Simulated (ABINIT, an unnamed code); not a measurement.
**CsPbF3 (Pm-3m): bands and cutoff in G0W0 with ABINIT**

Aim: raise bands and screening cutoff together for CsPbF3 (Pm-3m) and follow gap and time.

Main program and level: ABINIT 10.8.3; PBEsol and many-body steps on it, plane waves.

Most raw output is cut from this account.

## (1) Set-up

It takes space group Pm-3m (No. 221, cubic). Conventional cell: a = 4.775 Å, b = 4.775 Å, c = 4.775 Å, α = 90.00°, β = 90.00°, γ = 90.00°. Cs has 12 F at 3.38 Å nearest. Nearest to Pb lie 6 F at 2.39 Å. F has 2 Pb at 2.39 Å and 4 Cs at 3.38 Å nearest. Farther neighbours and most contacts between anions are not listed.

The cell and positions come from the Crystallography Open Database and are kept as given unless a step says otherwise. Spin-orbit coupling is left out unless a step names it.

## (2) Empty states on the mesh, 2×2×2 mesh, 216 bands

This step: ABINIT 10.8.3; DFT, PBEsol, plane waves, norm-conserving pseudopotentials.

The sums over transitions need many empty states on a uniform mesh; this step solves for them.

The input, run.abi:

```
acell 3*1.0 Angstrom
rprim 
  4.774800000000 0.000000000000 0.000000000000
  0.000000000000 4.774800000000 0.000000000000
  0.000000000000 0.000000000000 4.774800000000
ntypat 3
znucl 55 82 9
natom 5
typat 1 2 3 3 3
xred 
  0.500000000000 0.500000000000 0.500000000000
  0.000000000000 0.000000000000 0.000000000000
  0.500000000000 0.000000000000 0.000000000000
  0.000000000000 0.500000000000 0.000000000000
  0.000000000000 0.000000000000 0.500000000000
pp_dirpath "pseudos"
pseudos "Cs.upf, Pb.upf, F.upf"
ecut 36
ngkpt 2 2 2
nshiftk 1
shiftk 0 0 0
kptopt 1
chksymbreak 0
iscf -2
irdden 1
istwfk *1
nband 216
nbdbuf 18
tolwfr 1e-09
nstep 60
prtvol 0
indata_prefix "in"
outdata_prefix "out"
tmpdata_prefix "tmp"
```

The run is started by

```bash
$ OMP_NUM_THREADS=1 mpirun -n 4 abinit run.abi > log
```

Elapsed: 76 s, on 4 MPI ranks of Arm Neoverse V2, shared host; peak memory 0.48 GiB; 5.1 min of CPU time.

Numbers from this step:

- gap: 2.530 eV
- k of the valence top: 0.5, 0.5, 0.5
- k of the conduction bottom: 0.5, 0.5, 0.5
- least direct gap: 2.530 eV
- k points computed: 4
- lowest point of the top converged band, above the valence top: 72.4351 eV

On this mesh the gap is 2.530 eV.

The density comes from a self-consistent run that is not shown.

## (3) Screening, 2×2×2 mesh, 44 bands, screening to 62.6 eV

The RPA dielectric matrix is built and inverted for each q.

This step: RPA screening on PBEsol, plane waves, norm-conserving pseudopotentials.

Edit run.abi of step 2 so:

```diff
@@ -23,10 +23,11 @@
 chksymbreak 0
-iscf -2
-irdden 1
 istwfk *1
-nband 216
-nbdbuf 18
-tolwfr 1e-09
-nstep 60
-prtvol 0
+occopt 1
+irdwfk 1
+optdriver 3
+nband 44
+ecuteps 2.3
+inclvkb 2
+awtr 1
+symchi 1
 indata_prefix "in"
```

Elapsed: 6.6 s, on 4 MPI ranks; peak memory 0.78 GiB.

This step gave:

```yaml
eps_infinity_with_local_fields_on_this_mesh_along_the_program_s_q_direction: 4.377
the_same_without_local_fields: 4.983
plasma_frequency: 23.61 eV
plane_waves_in_the_screening_matrix: 123
```

Local fields lower ε∞ by 12 %. On a Γ-centred mesh this coarse the value itself is usually too large, while a short band sum pulls it down.

## (4) 44 bands, 62.6 eV

The self-energy is evaluated for the states that the input lists, and the levels follow from it, in one-shot runs by the linearised quasiparticle equation.

This step: G0W0 on PBEsol, plane waves, norm-conserving pseudopotentials.

Edit run.abi of step 3 so:

```diff
@@ -26,8 +26,17 @@
 irdwfk 1
-optdriver 3
+optdriver 4
 nband 44
+gwcalctyp 0
+ecutsigx 36
+symsigma 1
+nkptgw 2
+kptgw 
+  0.5000000000 0.5000000000 0.5000000000
+  0.0000000000 0.0000000000 0.0000000000
+bdgw 
+  19 25
+  20 25
 ecuteps 2.3
-inclvkb 2
-awtr 1
-symchi 1
+irdscr 1
+ppmodel 1
 indata_prefix "in"
```

It took 4.3 s on 4 MPI ranks; peak memory 0.73 GiB; 17 s of CPU time.

Numbers from this step:

* G0W0 gap on the points computed: 4.674 eV
* starting gap on the mesh: 2.530 eV
* k of the valence top: 0.5, 0.5, 0.5
* k of the conduction bottom: 0.5, 0.5, 0.5
* Z at the valence top: 0.795
* Z at the conduction bottom: 0.852
* least direct G0W0 gap on the computed points: 4.674 eV

The gap on the mesh goes from 2.53 eV to 4.67 eV, a correction of +2.14 eV.

## (5) Screening, 2×2×2 mesh, 94 bands, screening to 114.3 eV

This step: RPA screening on PBEsol, plane waves, norm-conserving pseudopotentials.

Edit run.abi of step 4 so:

```diff
@@ -26,17 +26,8 @@
 irdwfk 1
-optdriver 4
-nband 44
-gwcalctyp 0
-ecutsigx 36
-symsigma 1
-nkptgw 2
-kptgw 
-  0.5000000000 0.5000000000 0.5000000000
-  0.0000000000 0.0000000000 0.0000000000
-bdgw 
-  19 25
-  20 25
-ecuteps 2.3
-irdscr 1
-ppmodel 1
+optdriver 3
+nband 94
+ecuteps 4.2
+inclvkb 2
+awtr 1
+symchi 1
 indata_prefix "in"
```

The job ended after 16 s (4 MPI ranks; peak memory 1.1 GiB; 63 s of CPU time).

Numbers from this step:

- ε∞ with local fields, on this mesh, along the program's q direction: 4.446
- the same without local fields: 5.151
- plasma frequency: 23.61 eV
- plane waves in the screening matrix: 305

## (6) 94 bands, 114.3 eV

This step: G0W0 on PBEsol, plane waves, norm-conserving pseudopotentials.

Edit run.abi of step 5 so:

```diff
@@ -26,8 +26,17 @@
 irdwfk 1
-optdriver 3
+optdriver 4
 nband 94
+gwcalctyp 0
+ecutsigx 36
+symsigma 1
+nkptgw 2
+kptgw 
+  0.5000000000 0.5000000000 0.5000000000
+  0.0000000000 0.0000000000 0.0000000000
+bdgw 
+  19 25
+  20 25
 ecuteps 4.2
-inclvkb 2
-awtr 1
-symchi 1
+irdscr 1
+ppmodel 1
 indata_prefix "in"
```

It took 8.8 s on 4 MPI ranks; peak memory 0.9 GiB; 35 s of CPU time.

This step gave:

```yaml
g0w0_gap_on_the_points_computed: 4.114 eV
starting_gap_on_the_mesh: 2.530 eV
k_of_the_valence_top: 0.5, 0.5, 0.5
k_of_the_conduction_bottom: 0.5, 0.5, 0.5
z_at_the_valence_top: 0.796
z_at_the_conduction_bottom: 0.85
least_direct_g0w0_gap_on_the_computed_points: 4.114 eV
```

Against G0W0 in ABINIT (2×2×2 mesh, 44 bands, screening to 62.6 eV, Godby-Needs plasmon pole), the gap moves by −0.560 eV.

## (7) Screening, 2×2×2 mesh, 198 bands, screening to 176.9 eV

This step: RPA screening on PBEsol, plane waves, norm-conserving pseudopotentials.

Edit run.abi of step 6 so:

```diff
@@ -26,17 +26,8 @@
 irdwfk 1
-optdriver 4
-nband 94
-gwcalctyp 0
-ecutsigx 36
-symsigma 1
-nkptgw 2
-kptgw 
-  0.5000000000 0.5000000000 0.5000000000
-  0.0000000000 0.0000000000 0.0000000000
-bdgw 
-  19 25
-  20 25
-ecuteps 4.2
-irdscr 1
-ppmodel 1
+optdriver 3
+nband 198
+ecuteps 6.5
+inclvkb 2
+awtr 1
+symchi 1
 indata_prefix "in"
```

Run time: 42 s. Hardware: 4 MPI ranks; peak memory 1.5 GiB.

This step gave:

* ε∞ with local fields, on this mesh, along the program's q direction: 4.441
* the same without local fields: 5.194
* plasma frequency: 23.61 eV
* plane waves in the screening matrix: 587

## (8) 198 bands, 176.9 eV

This step: G0W0 on PBEsol, plane waves, norm-conserving pseudopotentials.

Edit run.abi of step 7 so:

```diff
@@ -26,8 +26,17 @@
 irdwfk 1
-optdriver 3
+optdriver 4
 nband 198
+gwcalctyp 0
+ecutsigx 36
+symsigma 1
+nkptgw 2
+kptgw 
+  0.5000000000 0.5000000000 0.5000000000
+  0.0000000000 0.0000000000 0.0000000000
+bdgw 
+  19 25
+  20 25
 ecuteps 6.5
-inclvkb 2
-awtr 1
-symchi 1
+irdscr 1
+ppmodel 1
 indata_prefix "in"
```

Elapsed: 38 s, on 4 MPI ranks; peak memory 1.5 GiB.

Numbers from this step:

| Property | Result |
| --- | --- |
| G0W0 gap on the points computed | 4.12 eV |
| starting gap on the mesh | 2.530 eV |
| k of the valence top | 0.5, 0.5, 0.5 |
| k of the conduction bottom | 0.5, 0.5, 0.5 |
| least direct G0W0 gap on the computed points | 4.12 eV |

Against G0W0 in ABINIT (2×2×2 mesh, 94 bands, screening to 114.3 eV, Godby-Needs plasmon pole), the gap moves by +0.006 eV.

## (9) Side by side

Times are wall times on 4 MPI ranks of Arm Neoverse V2, shared host, good to a factor of about two. A run's time includes the screening step that it read.

| run | mesh | bands | screening cutoff (eV) | DFT gap (eV) | gap on the mesh (eV) | direct (eV) | ε∞ used | time |
| --- | --- | --- | --- | --- | --- | --- | --- | --- |
| 44 bands, 62.6 eV | 2×2×2 | 44 | 62.6 | 2.530 | 4.674 | 4.674 | 4.38 | 11 s |
| 94 bands, 114.3 eV | 2×2×2 | 94 | 114.3 | 2.530 | 4.114 | 4.114 | 4.45 | 25 s |
| 198 bands, 176.9 eV | 2×2×2 | 198 | 176.9 | 2.530 | 4.120 | 4.120 | 4.44 | 80 s |

## (10) Outcome

| Quantity | Value |
| --- | --- |
| 44 bands, 62.6 eV | 4.674 eV |
| 94 bands, 114.3 eV | 4.114 eV |
| 198 bands, 176.9 eV | 4.120 eV |
| known limits | not at the basis limit; exchange with frozen shells missing; no spin-orbit coupling; coarse k mesh |

**Reading.** From the first rung to the last the gap moves by −0.55 eV for 7.3 times the time. The gap turns back along the series, so no limit is drawn from it. In the G0W0 runs levels were corrected at 2 k points alone, so a gap called «on the mesh» is the least over those, and an edge elsewhere would be missed. The 2×2×2 mesh is coarse for this cell, which bears on the long-range parts of exchange and screening. Where an edge is built on 6p states of lead, bismuth or thallium, scalar-relativistic gaps usually stand too wide, by a few tenths to over one eV. This is the ideal cubic cell; many perovskites, halides above all, are cubic only on average, and local tilts or off-centring can widen the gap. The norm-conserving file of at least one element keeps a d shell over frozen s and p shells of the same row. Exchange with those shells is missing from the self-energy, an error of 0.3 to 0.9 eV in cases checked, whose sign depends on which edge lies on those atoms. The many-body steps are scalar-relativistic: spin-orbit coupling is not in them.

[Paths, hosts, dates, memory and timing lines, banners, echoed tables and standing remarks are left out of the program output.]

[Logs are printed without paths, hosts, clocks, repeated set-up lines and the standing remarks that a program may print on its own settings, such as how far it seeks lower states.]

[Runs of the session that timed out or met a known fault of the program may be left out.]

[Hosts, paths, dates, database ids (printed as entryN), source tags and the programs' standing remarks are cut or masked in the printed files.]

[G0W0 gaps are taken among the corrected bands and points alone; a level outside them can change the order at an edge.]

[Where the unnamed code stands beside ABINIT at settings called matched, ABINIT's density can come from a denser mesh and the files from another edition; pairs whose starting gaps differed by over 0.03 eV were left out, so agreement reads better than it is.]
